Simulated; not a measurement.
# Quasiparticle gap of As2S3 (layers cut from the bulk crystal), part 2 of 2

How far does one-shot GW move the PBE gap of As2S3 (layers cut from the bulk crystal)?

PBE, then G0W0 on it, plane waves, PAW. Known limits of the many-body steps: finite bands, screening cutoff and k mesh; no spin-orbit coupling in G0W0; screening cutoff under 40 eV in some runs.

So far. Step 2 (The PBE band structure): Over mesh and path the gap is 2.034 eV, from k = (0.000, 0.250, 0.000) to k = Γ. The least direct gap found is 2.272 eV, at k = Γ. The program's warnings for this run: xc potential rough in thin density. Step 3 (The quasiparticle correction): Over all 6 irreducible mesh points the G0W0 gap is 3.424 eV, from k = (0.000, 0.250, 0.000) to k = Γ. The PBE gap of this run on the mesh is 2.034 eV.

## Step 4: Spin-orbit coupling

This run has two-component orbitals with spin-orbit coupling.

This step: DFT, PBE with spin-orbit coupling, plane waves, PAW; PAW set soft_1.

The input, input.yaml:

```yaml
crystal:
  lattice:
    - [11.3996510795, -0.0691306813, 0.0]
    - [0.0245400751, 4.2379591174, 0.0]
    - [0.0, 0.0, 28.5]
  atoms:
    - { symbol: S, position: [0.841108128, 0.4887021618, 0.4532245539] }
    - { symbol: S, position: [0.4079922108, 0.4887692093, 0.4531741895] }
    - { symbol: As, position: [0.9832958813, 0.1356161362, 0.4763488032] }
    - { symbol: As, position: [0.2657356558, 0.1356790648, 0.4763137362] }
    - { symbol: S, position: [0.624558124, 0.9506034279, 0.4891016343] }
    - { symbol: S, position: [0.124558124, 0.4506034279, 0.5108983657] }
    - { symbol: As, position: [0.7657356558, 0.6356790648, 0.5236862638] }
    - { symbol: As, position: [0.4832958813, 0.6356161362, 0.5236511968] }
    - { symbol: S, position: [0.9079922108, 0.9887692093, 0.5468258105] }
    - { symbol: S, position: [0.341108128, 0.9887021618, 0.5467754461] }
  periodic: [true, true, false]
kpoints:
  mp_grid: { grid: [2, 4, 1] }
  band_path:
    path:
      - [0.0, 0.0, 0.0]
      - [0.5, 0.0, 0.0]
      - [0.5, 0.5, 0.0]
      - [0.0, 0.5, 0.0]
      - [0.0, 0.25, 0.0]
    npoints: 1
hamiltonian:
  xc: pbe
  pseudopotentials: { kind: paw_fr, paw: { folder: soft_1 } }
scf:
  occupations: { method: fixed }
  n_extra_bands: 14
magnetization:
  noncollinear: true
  spin_orbit: true
output:
  eigenvalues: true
```

Command:

```bash
$ dft run input.yaml --threads 8 --pin off --max-ram 17510MiB --backend cpu --events-out ev --progress --plain --runs-dir out
```

Numbers of over 12 decimals in the logs are rounded to 6 here.

Output:

```text
[...]
non-collinear run that drives no moment, with spin-orbit: no starting moment large enough to seed its density (crystal.atoms[].spin), no starting occupations that ask for one, no magnetisation constraint and no magnetic field, so the semilocal B_xc is pinned to zero
Crystal: 10 atoms, lattice volume = 1376.919 Å³
Basis set: ecut = 420 eV, 26895 PW (Γ)
Bands: 110, of which v1, the nominal top of the filled ones, is band 96 counted from 1 (95 counted from 0)
Symmetry: 2 space group operations + 2 with time reversal
[...]
k-points: 6 of 8 (time reversal used)
Projection manifold: j_resolved (fully-relativistic pseudo-atomic orbitals)
[...]
SCF iter   1: F=—  HF=-24840.085315 eV  |F-HF|=—  |Δ(HF+E_count)|=         —  Δρ=1.66e-2  dr2=5.52e0  dr2_m=0.00e0 (ungated)  ethr=3.10e-3  |M|=0.00e0 ∫|m|=0.00e0 μB  |m|>n=0.0e0 m-floor=0.0e0 τ_xc=0.0e0  β_m=0.30  ⟨swp⟩=8.0  Hψ=3305  notcnv=0  defer=58
[...]
spin=Noncollinear: Resta preconditioning applied to the charge; magnetization (m_x, m_y, m_z) channels mix plain (no charge-response kernel on spin).
SCF iter   2: F=—  HF=-24838.884824 eV  |F-HF|=—  |Δ(HF+E_count)|=    1.20e0  Δρ=9.60e-3  dr2=9.96e-1  dr2_m=0.00e0 (ungated)  ethr=3.10e-3  |M|=0.00e0 ∫|m|=0.00e0 μB  |m|>n=0.0e0 m-floor=0.0e0 τ_xc=0.0e0  β_m=0.39  ⟨swp⟩=3.2  Hψ=1063  notcnv=0  defer=60
[...]
SCF iter  10: F=-24838.718713 eV  HF=-24838.718713 eV  |F-HF|=1.24e-9  |Δ(HF+E_count)|=   1.47e-8  Δρ=5.93e-7  dr2=3.64e-9  dr2_m=0.00e0 (ungated)  ethr=1.04e-10  |M|=0.00e0 ∫|m|=0.00e0 μB  |m|>n=0.0e0 m-floor=0.0e0 τ_xc=0.0e0  ⟨swp⟩=18.2  Hψ=3450  notcnv=0
SCF 1 converged in 10 iterations: F = -24838.718713 eV  dr2 = 3.64e-9
[...]
SCF converged after 10 iterations
Magnetization: |M| = 0.0000 μB,  M = (+0.0000, +0.0000, +0.0000) μB
Absolute magnetization: 0.0000 μB (∫|m|)
  site 0: m = (+0.0000, +0.0000, +0.0000) μB, |m| = 0.0000 μB  (R = 0.94 Å)
  site 1: m = (+0.0000, +0.0000, +0.0000) μB, |m| = 0.0000 μB  (R = 0.94 Å)
  site 2: m = (+0.0000, +0.0000, +0.0000) μB, |m| = 0.0000 μB  (R = 0.94 Å)
  site 3: m = (+0.0000, +0.0000, +0.0000) μB, |m| = 0.0000 μB  (R = 0.94 Å)
  site 4: m = (+0.0000, +0.0000, +0.0000) μB, |m| = 0.0000 μB  (R = 0.95 Å)
  site 5: m = (+0.0000, +0.0000, +0.0000) μB, |m| = 0.0000 μB  (R = 0.95 Å)
  site 6: m = (+0.0000, +0.0000, +0.0000) μB, |m| = 0.0000 μB  (R = 0.94 Å)
  site 7: m = (+0.0000, +0.0000, +0.0000) μB, |m| = 0.0000 μB  (R = 0.94 Å)
  site 8: m = (+0.0000, +0.0000, +0.0000) μB, |m| = 0.0000 μB  (R = 0.94 Å)
  site 9: m = (+0.0000, +0.0000, +0.0000) μB, |m| = 0.0000 μB  (R = 0.94 Å)
Free energy (F): -24838.718713 eV
[...]
Internal energy: -24838.718713 eV  (E = F + TS)
E sigma→0 (E₀):  -24838.718713 eV
Fermi energy:    -5.810077 eV
[...]
--- Band table (eV; the first three rows and the last of 6) ---
  k-point 0: bands = [... 92 lower, -6.1697, -6.1697, -6.0462, -6.0462, -3.7805, -3.7805, -3.3040, -3.3040, ... 10 higher]
  k-point 1: bands = [... 92 lower, -6.2469, -6.2464, -5.8101, -5.8101, -3.4587, -3.4586, -3.3286, -3.3286, ... 10 higher]
  k-point 2: bands = [... 92 lower, -6.2835, -6.2835, -6.2833, -6.2833, -2.8543, -2.8543, -2.8542, -2.8542, ... 10 higher]
  k-point 5: bands = [... 92 lower, -5.8805, -5.8805, -5.8595, -5.8595, -2.9188, -2.9188, -2.8459, -2.8459, ... 10 higher]
```

It took 73 s on 8 threads of AMD EPYC 7B13 (Zen 3), shared host; peak memory 12 GiB; 9.2 min of CPU time.

Numbers from this step:

```yaml
gap: 2.030 eV
valence_top_at: k = (0.000, 0.250, 0.000)
conduction_bottom_at: Γ
least_direct_gap: 2.266 eV
cell_height: 28.50 Å
thickness_between_outer_atoms: 2.669 Å
ionisation_potential_top_face: 5.810 eV
electron_affinity_top_face: 3.780 eV
```

Over mesh and listed points the gap is 2.030 eV, from k = (0.000, 0.250, 0.000) to k = Γ. The least direct gap found is 2.266 eV, at k = Γ. PBE+SOC against PBE: 2.030 − 2.034 = −0.004 eV, with the same mesh, set of files (read in its fully relativistic form for the spin-orbit run) and cutoff, and both edges at the same k points. The spin-orbit run sees mesh and listed points alone, so its gap is an upper bound: the coupling can move an edge off these points, the more so as this crystal has no centre of inversion, and the change over the zone, its sign included where it is small, is not known.

## Step 5: The runs together

Each gap is the least one over the points named; times are wall times on shared hosts, not benchmarks. A G0W0 time includes the run's own self-consistent start. Runs with listed points see these and the mesh alone, so an edge that moves elsewhere is missed. Rows marked * are further runs, not shown as steps, whose inputs differ from the G0W0 step on the same start in the columns given; solver thresholds can differ too.

```tsv
level	mesh	files, cutoff	bands summed, screening	points	gap (eV)	valence top	conduction bottom	least direct gap (eV)	time
PBE	2×4×1	soft_1 PAW, 420 eV	-	mesh and path	2.034	(0.000, 0.250, 0.000)	Γ	2.272	24 s
PBE+SOC	2×4×1	soft_1 PAW, 420 eV	-	mesh and listed points	2.030	(0.000, 0.250, 0.000)	Γ	2.266	73 s
G0W0@PBE*	2×4×1	soft_1 PAW, 420 eV	511, 28 eV	all 6 irreducible mesh points	3.355	(0.000, 0.250, 0.000)	Γ	3.672	5.3 min
G0W0@PBE	2×4×1	soft_1 PAW, 420 eV	1153, 50 eV	all 6 irreducible mesh points	3.424	(0.000, 0.250, 0.000)	Γ	3.733	17 min
```

## Step 6: Summary of results

| Property | Result |
| --- | --- |
| PBE gap over mesh and path | 2.034 eV, from k = (0.000, 0.250, 0.000) to k = Γ |
| G0W0@PBE gap over all 6 irreducible mesh points | 3.424 eV, from k = (0.000, 0.250, 0.000) to k = Γ |
| PBE+SOC gap over mesh and listed points | 2.030 eV |
| GW settings | 2×4×1 mesh, 1105 empty bands, screening to 50 eV, PAW set soft_1 files |
| known limits | finite bands, screening cutoff and k mesh; no spin-orbit coupling in G0W0; screening cutoff under 40 eV in some runs |

**Reading.** Over all 6 irreducible mesh points the G0W0 gap is 3.424 eV, from k = (0.000, 0.250, 0.000) to k = Γ. The PBE gap of this run on the mesh is 2.034 eV. The two states that bound the G0W0 gap lie that far apart at the start, so the correction of the gap is 3.424 − 2.034 = +1.390 eV. The valence state moves by −6.310 − (−5.811) = −0.499 eV and the conduction state by −2.886 − (−3.777) = +0.891 eV, on the run's own scale; with 511 bands the edge states move by −0.257 and +1.064 eV, so the split between the edges depends on the bands and cutoff. Both edges that PBE shows over mesh and path lie at k points where levels were corrected. Levels at other points were not corrected, so a lower G0W0 gap elsewhere in the zone is not ruled out. From 511 bands and 28 eV to 1153 bands and 50 eV the gap moves by 3.424 − 3.355 = +0.069 eV; bands and screening cutoff rise together, so their parts are not told apart. Two runs can't test a law of convergence, so the limit is not known. PBE+SOC against PBE: 2.030 − 2.034 = −0.004 eV, with the same mesh, set of files (read in its fully relativistic form for the spin-orbit run) and cutoff, and both edges at the same k points. The spin-orbit run sees mesh and listed points alone, so its gap is an upper bound: the coupling can move an edge off these points, the more so as this crystal has no centre of inversion, and the change over the zone, its sign included where it is small, is not known. What spin-orbit coupling does to the G0W0 levels was not computed, so no sum with the G0W0 gap is formed. For the G0W0 step: the program's warnings for this run: eigensolver not converged. The G0W0 runs are scalar-relativistic. No pair of G0W0 runs that differ in the mesh alone is shown (2×4×1 is a supercell whose nearest images lie 17 Å apart), so the error from the mesh is not known here. G0W0 is shown with one set of atomic data (soft_1 PAW), so the error from the files is not known here. A screening cutoff under 40 eV is crude: G0W0@PBE with 511 bands at 28 eV.

[Paths, hosts, dates, memory and timing lines, banners, echoed tables and standing remarks are left out of the program output.]

[Logs are printed without paths, hosts, clocks, repeated set-up lines and the standing remarks that a program may print on its own settings, such as how far it seeks lower states.]

[Runs of the session that timed out or met a known fault of the program may be left out.]

[Cells called generated may have been cut or substituted from an entry of the Crystallography Open Database or the Materials Project.]

[Hosts, paths, dates, database ids (printed as entryN), source tags and the programs' standing remarks are cut or masked in the printed files.]
